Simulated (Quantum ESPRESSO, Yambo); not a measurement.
Planning a run of Yambo 5.3.0 on Mg2Ge (Fm-3m). The input:

```
HF_and_locXC
gw0
dyson
ppa
em1d
rim_cut
RandQpts= 1000000
RandGvec= 1 RL
EXXRLvcs= 76 Ry
VXCRLvcs= 304 Ry
Chimod= "HARTREE"
% BndsRnXp
 1 | 47 |
%
NGsBlkXp= 5 Ry
% LongDrXp
 1 | 1 | 1 |
%
% GbndRnge
 1 | 47 |
%
DysSolver= "n"
ExtendOut
PPAPntXp= 27.21138 eV
% QPkrange
 1 | 8 | 14 | 22 |
%
```

The database entry behind the starting cell differs from later determinations by our own check (0.1 to 0.3 % short, probably kX units), so it need not match the best structure at ambient conditions.

```sh
OMP_NUM_THREADS=1 mpirun -n 4 yambo -F gw1.in -J gw1 -C gw1 > gw1.log
```

The stored states that it reads are on a 4×4×4 mesh. It takes space group Fm-3m (No. 225, cubic). The conventional cell has a = 6.378 Å, b = 6.378 Å, c = 6.378 Å, α = 90.00°, β = 90.00°, γ = 90.00°. Nearest to Mg lie 4 Ge at 2.76 Å. Nearest to Ge lie 8 Mg at 2.76 Å. Farther neighbours are not listed.

Q: Estimate wall time and host memory on 4 MPI ranks of Arm Neoverse V1, shared host.

It took 2.2 min; on shared hardware allow 67 s to 4.4 min. Peak host memory was 2.0 GiB.

The screening grows as filled bands × empty bands × pairs of k points, times the square of the screening basis for the matrix.

[Paths, hosts, dates, memory and timing lines, banners, echoed tables and standing remarks are left out of the program output.]

[Logs are printed without paths, hosts, clocks, repeated set-up lines and the standing remarks that a program may print on its own settings, such as how far it seeks lower states.]

[Runs of the session that timed out or met a known fault of the program may be left out.]

[Hosts, paths, dates, database ids (printed as entryN), source tags and the programs' standing remarks are cut or masked in the printed files.]

[This study's Quantum ESPRESSO runs used version 7.5.]
